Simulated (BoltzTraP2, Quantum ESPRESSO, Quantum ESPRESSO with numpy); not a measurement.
# LaN: deformation potentials from strained cells, part 2 of 2

What does a small strain do to the gap and valleys of LaN? The cell was relaxed beforehand at this level; its volume lies 9.6 % under that of the starting entry.

Quantum ESPRESSO 7.5; DFT LDA, scalar-relativistic, plane waves, GBRV ultrasoft pseudopotentials.

So far. Step 2 (Ground state): At this level the gap is 1.18 eV on the k-mesh of the self-consistent run, which can miss the band edges. Step 3 (Curvature at the band edges): The refined gap is 1.165 eV, 11 meV under the value on the ground-state mesh, which misses an extremum. Spin–orbit coupling is left out, and with these heavy atoms it can move the edges and change the masses.

### 8. Ground state of the strained cell: along z, +1 %

A stretch along z gives the potentials and stresses for that axis.

The cell differs from the one that the last finished run ended in (a 4.316 → 4.359 Å, b 4.316 → 4.359 Å, c 3.515 → 3.586 Å).

Contents of relax.in:

```
&control
   calculation = 'relax'
   prefix = 'x'
   outdir = './tmp'
   pseudo_dir = './pseudo'
   tprnfor = .true.
   tstress = .true.
   forc_conv_thr = 2.0d-05
   etot_conv_thr = 1.0d-07
   nstep = 40
/
&system
   ibrav = 0
   nat = 4
   ntyp = 2
   ecutwfc = 45.0
   ecutrho = 270.0
   occupations = 'fixed'
   nbnd = 18
/
&electrons
   conv_thr = 1.0d-10
   mixing_beta = 0.7
   electron_maxstep = 100
/
&ions
/
ATOMIC_SPECIES
 La    138.9055  La.upf
 N      14.0070  N.upf
CELL_PARAMETERS angstrom
     4.359285046    0.000000000    0.000000000
     0.000000000    4.359285046    0.000000000
     0.000000000    0.000000000    3.585502061
ATOMIC_POSITIONS crystal
 La     0.500000000   0.000000000   0.284665445
 La     0.000000000   0.500000000   0.715334555
 N      0.500000000   0.500000000   0.000000000
 N      0.000000000   0.000000000   0.000000000
K_POINTS automatic
 4 4 6 0 0 0
```

Started as:

```sh
$ OMP_NUM_THREADS=1 mpirun -n 4 pw.x -nk 4 -in relax.in > relax.out
```

What it wrote:

```text
[banner, memory and clock lines left out]
Program PWSCF v.7.5

     Message from routine setup:
     using ibrav=0 with symmetry is DISCOURAGED, use correct ibrav instead

     G-vector sticks info

     bravais-lattice index     =            0
     lattice parameter (alat)  =       8.2379  a.u.
     unit-cell volume          =     459.8086 (a.u.)^3
     number of atoms/cell      =            4
     number of atomic types    =            2
     number of electrons       =        32.00
[...]
bfgs converged in   5 scf cycles and   4 bfgs steps
     (criteria: energy <  1.0E-07 Ry, force <  2.0E-05 Ry/Bohr)

     End of BFGS Geometry Optimization

     Final energy             =    -245.1155999227 Ry

     File ./tmp/x.bfgs deleted, as requested
Begin final coordinates

ATOMIC_POSITIONS (crystal)
[...]
N                0.5000000000        0.5000000000        0.0000000000
N                0.0000000000        0.0000000000        0.0000000000
End final coordinates

     XML data file, charge density, pseudopotentials, collected wavefunctions
[key lines of the parts left out:]
!    total energy              =    -245.11559992 Ry
convergence has been achieved in   8 iterations
```

Elapsed: 45 s, on 4 MPI ranks of Arm Neoverse V2, shared host; peak memory 0.19 GiB; 3 min of CPU time.

Relaxation path:

```csv
step,energy less that of the first step (eV),largest force (eV/Å)
1,0.0000,0.1522
2,-0.0008,0.1098
3,-0.0014,0.0629
4,-0.0017,0.0003
5,-0.0017,0.0003
```

The atoms that moved most (Å):

```csv
atom,dx,dy,dz,length
La1,0.000,0.000,-0.011,0.011
La2,0.000,0.000,0.011,0.011
```

The relaxed structure:

```xyz
4
Lattice="4.3593 0.0000 0.0000 0.0000 4.3593 0.0000 0.0000 0.0000 3.5855" Properties=species:S:1:pos:R:3 pbc="T T T"
La    2.1796    0.0000    1.0095
La    0.0000    2.1796    2.5760
N     2.1796    2.1796    0.0000
N     0.0000    0.0000    0.0000
```

The relaxation ends 0.4 meV an atom lower, with a largest force of 2.5e-4 eV/Å.

### 9. Strained cell: along z, +1 %

Contents of bands.in:

```
&control
  verbosity = 'high'
   calculation = 'bands'
   prefix = 'x'
   outdir = './tmp'
   pseudo_dir = './pseudo'
/
&system
  nbnd = 23
   ibrav = 0
   nat = 4
   ntyp = 2
   ecutwfc = 45.0
   ecutrho = 270.0
   occupations = 'fixed'
/
&electrons
  diago_full_acc = .true.
  diago_thr_init = 1.0d-9
   conv_thr = 1.0d-10
   mixing_beta = 0.7
   electron_maxstep = 100
/
ATOMIC_SPECIES
 La    138.9055  La.upf
 N      14.0070  N.upf
CELL_PARAMETERS angstrom
     4.359285046    0.000000000    0.000000000
     0.000000000    4.359285046    0.000000000
     0.000000000    0.000000000    3.585502061
ATOMIC_POSITIONS crystal
 La     0.500000000   0.000000000   0.281540935
 La     0.000000000   0.500000000   0.718459065
 N      0.500000000   0.500000000   0.000000000
 N      0.000000000   0.000000000   0.000000000
K_POINTS crystal
 5
   0.000000000  0.000000000  0.000000000 1
  -0.345297740 -0.345297740  0.000000000 1
  -0.345297740  0.345297740  0.000000000 1
  -0.193215139 -0.193215139  0.000000000 1
  -0.193215139  0.193215139  0.000000000 1
```

Started as:

```sh
$ OMP_NUM_THREADS=1 mpirun -n 4 pw.x -nk 4 -in bands.in > bands.out
```

What it wrote:

```text
[banner, memory and clock lines left out]
Program PWSCF v.7.5

     Atomic positions and unit cell read from directory:
     ./tmp/x.save/

     Message from routine setup:
     using ibrav=0 with symmetry is DISCOURAGED, use correct ibrav instead

     G-vector sticks info

     bravais-lattice index     =            0
     lattice parameter (alat)  =       8.2379  a.u.
     unit-cell volume          =     459.8086 (a.u.)^3
     number of atoms/cell      =            4
     number of atomic types    =            2
     number of electrons       =        32.00
[...]
k =-0.3453 0.3453 0.0000 (  2336 PWs)   bands (ev):

[...]
14.8890  15.4386  16.1903  16.2592  16.5215  16.9109  16.9813

          k =-0.1932-0.1932 0.0000 (  2349 PWs)   bands (ev):

[...]
15.1111  15.5610  15.6940  16.0753  16.2557  16.7086  16.9790

     [... levels at further points cut ...]
          k =-0.1932 0.1932 0.0000 (  2349 PWs)   bands (ev):

   -18.2131 -17.8310  -3.2937  -2.6359  -2.1807  -1.7274  -1.0692  -1.0660
     1.8634   2.7281  10.4935  11.4453  11.5271  11.6123  11.6574  13.1477
    15.1111  15.5610  15.6940  16.0753  16.2557  16.7086  16.9790

     XML data file, pseudopotentials, collected wavefunctions
```

It took 3.3 s on 4 MPI ranks; peak memory 0.19 GiB.

From the highest filled level of the list; bands 1 to 16 are filled. Levels at the listed points:

| k1 | k2 | k3 | band 14 (eV) | band 15 (eV) | band 16 (eV) | band 17 (eV) | band 18 (eV) | band 19 (eV) |
| --- | --- | --- | --- | --- | --- | --- | --- | --- |
| 0 | 0 | 0 | -1.223 | -0.2717 | -0.2717 | 1.254 | 2.245 | 2.504 |
| -0.3453 | -0.3453 | 0 | -1.626 | -1.562 | -0.3212 | 1.741 | 2.291 | 3.043 |
| -0.3453 | 0.3453 | 0 | -1.626 | -1.562 | -0.3212 | 1.741 | 2.291 | 3.043 |
| -0.1932 | -0.1932 | 0 | -1.536 | -1.49 | 0 | 1.963 | 2.413 | 2.546 |
| -0.1932 | 0.1932 | 0 | -1.536 | -1.49 | 0 | 1.963 | 2.413 | 2.546 |

### 10. Ground state of the strained cell: along z, -1 %

The opposite sign, so that central differences cancel the even orders.

The cell differs from the one that the last finished run ended in (c 3.586 → 3.515 Å).

relax.in: that of step 8 with these lines changed.

```diff
@@ -33,3 +33,3 @@
      0.000000000    4.359285046    0.000000000
-     0.000000000    0.000000000    3.585502061
+     0.000000000    0.000000000    3.514502021
 ATOMIC_POSITIONS crystal
```

Started as:

```sh
$ OMP_NUM_THREADS=1 mpirun -n 4 pw.x -nk 4 -in relax.in > relax.out
```

What it wrote:

```text
[banner, memory and clock lines left out]
Program PWSCF v.7.5

     Message from routine setup:
     using ibrav=0 with symmetry is DISCOURAGED, use correct ibrav instead

     G-vector sticks info

     bravais-lattice index     =            0
     lattice parameter (alat)  =       8.2379  a.u.
     unit-cell volume          =     450.7035 (a.u.)^3
     number of atoms/cell      =            4
     number of atomic types    =            2
     number of electrons       =        32.00
[...]
bfgs converged in   5 scf cycles and   4 bfgs steps
     (criteria: energy <  1.0E-07 Ry, force <  2.0E-05 Ry/Bohr)

     End of BFGS Geometry Optimization

     Final energy             =    -245.1155728340 Ry

     File ./tmp/x.bfgs deleted, as requested
Begin final coordinates

ATOMIC_POSITIONS (crystal)
[...]
N                0.5000000000        0.5000000000        0.0000000000
N                0.0000000000        0.0000000000        0.0000000000
End final coordinates

     XML data file, charge density, pseudopotentials, collected wavefunctions
[key lines of the parts left out:]
!    total energy              =    -245.11557283 Ry
convergence has been achieved in   3 iterations
```

Wall time 41 s (4 MPI ranks); peak memory 0.19 GiB.

Relaxation path:

| step | energy less that of the first step (eV) | largest force (eV/Å) |
| --- | --- | --- |
| 1 | 0.0000 | 0.1592 |
| 2 | -0.0009 | 0.1145 |
| 3 | -0.0016 | 0.0655 |
| 4 | -0.0019 | 0.0002 |
| 5 | -0.0019 | 0.0001 |

The atoms that moved most (Å):

| atom | dx | dy | dz | length |
| --- | --- | --- | --- | --- |
| La1 | 0.000 | 0.000 | 0.012 | 0.012 |
| La2 | 0.000 | 0.000 | -0.012 | 0.012 |

Final coordinates:

```cif
data_structure
_symmetry_space_group_name_H-M 'P 1'
_symmetry_Int_Tables_number 1
_cell_length_a 4.3593
_cell_length_b 4.3593
_cell_length_c 3.5145
_cell_angle_alpha 90.000
_cell_angle_beta 90.000
_cell_angle_gamma 90.000
_cell_volume 66.79
loop_
_atom_site_label
_atom_site_type_symbol
_atom_site_fract_x
_atom_site_fract_y
_atom_site_fract_z
_atom_site_occupancy
La1 La 0.50000 0.00000 0.28800 1
La2 La 0.00000 0.50000 0.71200 1
N3 N 0.50000 0.50000 0.00000 1
N4 N 0.00000 0.00000 0.00000 1
```

The relaxation ends 0.5 meV an atom lower, with a largest force of 1.3e-4 eV/Å.

### 11. Strained cell: along z, -1 %

bands.in: that of step 9 with these lines changed.

```diff
@@ -29,6 +29,6 @@
      0.000000000    4.359285046    0.000000000
-     0.000000000    0.000000000    3.585502061
+     0.000000000    0.000000000    3.514502021
 ATOMIC_POSITIONS crystal
- La     0.500000000   0.000000000   0.281540935
- La     0.000000000   0.500000000   0.718459065
+ La     0.500000000   0.000000000   0.287996104
+ La     0.000000000   0.500000000   0.712003896
  N      0.500000000   0.500000000   0.000000000
```

Started as:

```sh
$ OMP_NUM_THREADS=1 mpirun -n 4 pw.x -nk 4 -in bands.in > bands.out
```

What it wrote:

```text
[banner, memory and clock lines left out]
Program PWSCF v.7.5

     Atomic positions and unit cell read from directory:
     ./tmp/x.save/

     Message from routine setup:
     using ibrav=0 with symmetry is DISCOURAGED, use correct ibrav instead

     G-vector sticks info

     bravais-lattice index     =            0
     lattice parameter (alat)  =       8.2379  a.u.
     unit-cell volume          =     450.7035 (a.u.)^3
     number of atoms/cell      =            4
     number of atomic types    =            2
     number of electrons       =        32.00
[...]
k =-0.3453 0.3453 0.0000 (  2286 PWs)   bands (ev):

[...]
15.1773  15.8056  16.6280  16.6521  16.8603  17.1922  17.3076

          k =-0.1932-0.1932 0.0000 (  2291 PWs)   bands (ev):

[...]
15.3813  15.7179  16.0911  16.4647  16.7512  17.0154  17.3032

     [... levels at further points cut ...]
          k =-0.1932 0.1932 0.0000 (  2291 PWs)   bands (ev):

   -17.9178 -17.5120  -3.0411  -2.3081  -1.8930  -1.3408  -0.7119  -0.6747
     2.1591   3.0364  10.8272  11.7825  11.8893  11.9739  12.0156  13.4841
    15.3813  15.7179  16.0911  16.4647  16.7512  17.0154  17.3032

     XML data file, pseudopotentials, collected wavefunctions
```

Wall time 3.1 s (4 MPI ranks); peak memory 0.19 GiB.

From the highest filled level of the list; bands 1 to 16 are filled. Levels at the listed points:

```
     k1       k2  k3  band 14 (eV)  band 15 (eV)  band 16 (eV)  band 17 (eV)  band 18 (eV)  band 19 (eV)
      0        0   0        -1.154       -0.2638       -0.2638         1.082         2.302         2.538
-0.3453  -0.3453   0        -1.641         -1.58       -0.3522         1.693         2.321         3.144
-0.3453   0.3453   0        -1.641         -1.58       -0.3522         1.693         2.321         3.144
-0.1932  -0.1932   0         -1.51        -1.468             0         1.897         2.234         2.607
-0.1932   0.1932   0         -1.51        -1.468             0         1.897         2.234         2.607
```

### 12. Deformation potentials

Levels of different cells share no zero. Differences between bands need none; single edges are taken against the potential at the nuclei.

This step: DFT LDA, scalar-relativistic, plane waves, GBRV ultrasoft pseudopotentials (Quantum ESPRESSO with numpy post-processing).

This step gave:

```yaml
modulus_for_uniform_scaling_voigt: 86.2 GPa
conduction_volume_potential: 4.769 eV, from the electrostatic potential at the nuclei
valence_volume_potential: 1.723 eV, from the electrostatic potential at the nuclei
bulk_modulus: 67.2 GPa
volume_deformation_potential_of_the_gap: 3.046 eV, dE_gap/dlnV
pressure_coefficient_of_the_gap: -82.6 meV/GPa
```

Central differences at +-0.01; hydro per unit volume strain; mean over a degenerate set; potential at the nuclei: smooth potential under a Gaussian of 0.2 Å, mean over atoms; neither reference gives absolute potentials. Deformation, by row:

```csv
strain,band,point,kx (Å⁻¹),ky (Å⁻¹),kz (Å⁻¹),"dE/d(strain), from the electrostatic potential at the nuclei (eV)",the same from the deepest semicore band (eV),lowest branch less the mean (eV),highest branch less the mean (eV)
hydro,conduction,Γ,0,0,0,4.769,-,-,-
hydro,conduction,Γ-M 0.69,-0.498,-0.498,0,1.365,-,-,-
hydro,valence,Γ-M 0.39,-0.278,-0.278,0,1.723,-,-,-
zz,conduction,Γ,0,0,0,8.657,-,-,-
zz,conduction,Γ-M 0.69,-0.498,-0.498,0,2.46,-,-,-
zz,valence,Γ-M 0.39,-0.278,-0.278,0,0.058,-,-,-
```

One per cent more volume, by uniform scaling, moves the gap of 1.17 eV by +30 meV.

### 13. Ground state of the strained cell: along x, +1 %

A run of this session that gave no result, listed at the end.

This step: DFT LDA, scalar-relativistic, plane waves, GBRV ultrasoft pseudopotentials (Quantum ESPRESSO 7.5).

The cell differs from the one that the last finished run ended in (a 4.359 → 4.403 Å, c 3.515 → 3.550 Å).

relax.in: that of step 10 with these lines changed.

```diff
@@ -31,5 +31,5 @@
 CELL_PARAMETERS angstrom
-     4.359285046    0.000000000    0.000000000
+     4.402877896    0.000000000    0.000000000
      0.000000000    4.359285046    0.000000000
-     0.000000000    0.000000000    3.514502021
+     0.000000000    0.000000000    3.550002041
 ATOMIC_POSITIONS crystal
```

Started as:

```sh
$ OMP_NUM_THREADS=1 mpirun -n 4 pw.x -nk 4 -in relax.in > relax.out
```

What it wrote:

```text
[banner, memory and clock lines left out]
Program PWSCF v.7.5

     Message from routine setup:
     using ibrav=0 with symmetry is DISCOURAGED, use correct ibrav instead

     G-vector sticks info

     bravais-lattice index     =            0
     lattice parameter (alat)  =       8.3202  a.u.
     unit-cell volume          =     459.8086 (a.u.)^3
     number of atoms/cell      =            4
     number of atomic types    =            2
     number of electrons       =        32.00
     number of Kohn-Sham states=           18
     kinetic-energy cutoff     =      45.0000  Ry
     charge density cutoff     =     270.0000  Ry
     scf convergence threshold =      1.0E-10
     mixing beta               =       0.7000
     number of iterations used =            8  plain     mixing
     energy convergence thresh.=      1.0E-07
     force convergence thresh. =      2.0E-05
     Exchange-correlation= SLA  PZ   NOGX NOGC
                           (   1   1   0   0   0   0   0)
     nstep                     =           40

     celldm(1)=   8.320233  celldm(2)=   0.000000  celldm(3)=   0.000000
     celldm(4)=   0.000000  celldm(5)=   0.000000  celldm(6)=   0.000000

     crystal axes: (cart. coord. in units of alat)
               a(1) = (   1.000000   0.000000   0.000000 )
               a(2) = (   0.000000   0.990099   0.000000 )
               a(3) = (   0.000000   0.000000   0.806291 )

     reciprocal axes: (cart. coord. in units 2 pi/alat)
               b(1) = (  1.000000  0.000000  0.000000 )
               b(2) = (  0.000000  1.010000  0.000000 )
               b(3) = (  0.000000  0.000000  1.240247 )

     PseudoPot. # 1 for La read from file:
     ./pseudo/La.upf
     Pseudo is Ultrasoft + core correction, Zval = 11.0
     Using radial grid of  995 points,  8 beta functions with:
                l(1) =   0
                l(2) =   0
                l(3) =   1
[...]
Q(r) pseudized with  8 coefficients,  rinner =    1.700   1.700   1.700
                                                       1.700   1.700   1.700
                                                       1.700

     PseudoPot. # 2 for N  read from file:
     ./pseudo/N.upf
     Pseudo is Ultrasoft + core correction, Zval =  5.0
     Using radial grid of  729 points,  4 beta functions with:
[...]
l(3) =   1
                l(4) =   1
     Q(r) pseudized with  8 coefficients,  rinner =    0.900   0.900   0.900

     atomic species   valence    mass     pseudopotential
     La               11.00   138.90550     La( 1.00)
     N                 5.00    14.00700     N ( 1.00)

      8 Sym. Ops., with inversion, found ( 4 have fractional translation)

   Cartesian axes

     site n.     atom                  positions (alat units)
[...]
k = 0.2500 0.0000-0.6201 (  2340 PWs)   bands (ev):

[...]
k = 0.2500 0.2525 0.2067 (  2340 PWs)   bands (ev):

[...]
k = 0.2500 0.2525 0.4134 (  2340 PWs)   bands (ev):

[...]
k = 0.2500 0.2525-0.6201 (  2336 PWs)   bands (ev):

[...]
k = 0.2500-0.5050 0.2067 (  2338 PWs)   bands (ev):

[...]
k = 0.2500-0.5050 0.4134 (  2346 PWs)   bands (ev):

[...]
k = 0.2500-0.5050-0.6201 (  2344 PWs)   bands (ev):

[...]
k =-0.5000 0.0000-0.6201 (  2356 PWs)   bands (ev):

[...]
k =-0.5000 0.2525 0.2067 (  2332 PWs)   bands (ev):

[...]
k =-0.5000 0.2525 0.4134 (  2354 PWs)   bands (ev):

[...]
k =-0.5000 0.2525-0.6201 (  2356 PWs)   bands (ev):

[...]
k =-0.5000-0.5050 0.2067 (  2348 PWs)   bands (ev):

[...]
k =-0.5000-0.5050 0.4134 (  2360 PWs)   bands (ev):

[...]
16.1023  16.1023

          k =-0.5000-0.5050-0.6201 (  2344 PWs)   bands (ev):

   -17.8892 -17.8892  -2.9365  -2.9365  -2.6067  -2.6067  -2.2712  -2.2712
     3.4905   3.4905  11.5163  11.5163  11.8564  11.8564  11.8962  11.8962
    15.9861  15.9861

     highest occupied, lowest unoccupied level (ev):    13.0978   14.3252

!    total energy              =    -245.11554290 Ry
     estimated scf accuracy    <          1.7E-12 Ry

     The total energy is the sum of the following terms:
     one-electron contribution =       6.65822152 Ry
     hartree contribution      =      18.08522778 Ry
     xc contribution           =    -108.85335081 Ry
     ewald contribution        =    -161.00564139 Ry

     convergence has been achieved in   1 iterations

     negative rho (up, down):  1.037E-01 0.000E+00

     Forces acting on atoms (cartesian axes, Ry/au):

[...]
atom    3 type  2   force =     0.00000000    0.00000000    0.00002676
     atom    4 type  2   force =     0.00000000    0.00000000   -0.00002676

     Total force =     0.000055     Total SCF correction =     0.000001

     Computing stress (Cartesian axis) and pressure

     negative rho (up, down):  1.037E-01 0.000E+00
          total   stress  (Ry/bohr**3)                   (kbar)     P=      -10.75
[...]
0.00000000  -0.00012423   0.00000000            0.00      -18.27        0.00
   0.00000000   0.00000000  -0.00001077            0.00        0.00       -1.58

     Message from routine bfgs:
     history already reset at previous step: exiting
     Energy error            =      3.4E-07 Ry
     Gradient error          =      2.8E-05 Ry/Bohr

     bfgs failed after  13 scf cycles and  10 bfgs steps, convergence not achieved
     (criteria: energy <  1.0E-07 Ry, force <  2.0E-05 Ry/Bohr)

     End of BFGS Geometry Optimization

     Final energy             =    -245.1155429026 Ry

     File ./tmp/x.bfgs deleted, as requested
Begin final coordinates

ATOMIC_POSITIONS (crystal)
[...]
N                0.5000000000        0.5000000000       -0.0070520759
N                0.0000000000        0.0000000000        0.0070520759
End final coordinates

     XML data file, charge density, pseudopotentials, collected wavefunctions
```

Elapsed: 2.2 min, on 4 MPI ranks; peak memory 0.19 GiB.

The run stopped before the relaxation met all its tests.

### 14. Summary of results

```json
{
 "modulus for uniform scaling (Voigt)": "86.2 GPa",
 "conduction volume potential": "4.769 eV, from the electrostatic potential at the nuclei",
 "valence volume potential": "1.723 eV, from the electrostatic potential at the nuclei",
 "bulk modulus": "67.2 GPa",
 "volume deformation potential of the gap": "3.046 eV, dE_gap/dlnV",
 "pressure coefficient of the gap": "-82.6 meV/GPa"
}
```

**Reading.** The gap changes by 3.05 eV per unit of uniform volume strain, and by -83 meV per GPa of hydrostatic pressure. Uniform shrinking of the cell narrows the gap. Pressure strains the axes unevenly, the soft one most, so the pressure coefficient follows from the strain along each axis and is not the volume potential over the bulk modulus. Differences between bands need no reference. Shifts of a single edge depend on the reference, and the one used here is not absolute. Spin–orbit coupling is left out, which can shift and split bands of the heavier elements. Below cubic symmetry pressure strains the axes unequally, so the pressure coefficient is built from the potentials along the axes and differs from −a/B.

[Launcher and loader lines and one remark on files are left out of these logs.]

[Logs are printed without paths, hosts, clocks, repeated set-up lines and the standing remarks that a program may print on its own settings, such as how far it seeks lower states.]

[Hosts, paths, dates, database ids (printed as entryN), source tags and the programs' standing remarks are cut or masked in the printed files.]
